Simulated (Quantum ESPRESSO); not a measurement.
```cif
data_cdse
_symmetry_space_group_name_H-M 'P6_3mc'
_symmetry_Int_Tables_number 186
_cell_length_a 4.3000
_cell_length_b 4.3000
_cell_length_c 7.0200
_cell_angle_alpha 90.000
_cell_angle_beta 90.000
_cell_angle_gamma 120.000
_cell_volume 112.41
loop_
_atom_site_label
_atom_site_type_symbol
_atom_site_symmetry_multiplicity
_atom_site_Wyckoff_symbol
_atom_site_fract_x
_atom_site_fract_y
_atom_site_fract_z
_atom_site_occupancy
Cd1 Cd 2 b 0.66667 0.33333 0.50000 1
Se1 Se 2 b 0.66667 0.33333 0.88500 1
_calc_subject 'CdSe: valence-band photoemission'
_calc_method 'DFT, PBEsol, plane waves, ultrasoft GBRV pseudopotentials, scalar-relativistic (and 1 further level or step)'
_calc_program 'Quantum ESPRESSO 7.5'
_calc_settings_of_one_run 'cutoff 544.2 eV, 6×6×4 k-mesh, fd occupations, smearing width 0.02 eV, gbrv-pbesol-1.5, 30 bands, photon energies (21.2, 60, 1486.7, 9251.7) eV, gaussian fwhm 0.3 eV, lorentzian fwhm at zero 0.1 eV, lorentzian slope 0.03 eV per eV, sample temperature 77 K, light linear, emission gaussian fwhm 0.3 eV, DOS method Gaussian'
_calc_cost '10 runs, 4.8 min in all on 4 MPI ranks of Arm Neoverse V1, shared host (the runs of this entry)'
_calc_notes 'The database entry behind the starting cell differs from later determinations by our own check (inner coordinate of an old entry). These are Kohn–Sham levels; self-energy shifts and satellites are missing. The window’s lower edge cuts through the Se 4s line, so its counts, centres and shares of the area are artefacts of the cut. Semilocal Kohn–Sham gaps are too small as a rule. Spin–orbit coupling is left out, which matters for the heavy atoms here.'
_calc_least_gap_on_the_mesh_and_the_path '0.55 eV'
_calc_strongest_listed_peak_within_13_ev_of_the_zero_at_1486p7_ev '7.6 eV binding, mostly Cd 4d'
_calc_strongest_listed_peak_within_13_ev_of_the_zero_at_21p2_ev '1.1 eV binding, mostly Se 4p'
_calc_cd_4d_centre_of_the_filled_part '-7.50 eV (10.0 states an atom)'
_calc_pbesol 'gap 0.55 eV, highest Al Kα peak within 13 eV at 7.6 eV (Cd 4d)'
_calc_other_settings 'gap 0.55 eV, highest Al Kα peak within 13 eV at 7.6 eV (Cd 4d)'
```

[Logs are printed without paths, hosts, clocks, repeated set-up lines and the standing remarks that a program may print on its own settings, such as how far it seeks lower states.]

[Hosts, paths, dates, database ids (printed as entryN), source tags and the programs' standing remarks are cut or masked in the printed files.]

[Maps of the electrostatic potential energy from the unnamed code leave out the sawtooth potential of an applied field or a dipole correction, so their vacuum need not be flat; work functions include it.]

[Peak lists hold at most the 14 tallest peaks of each spectrum; further lines can be left out.]
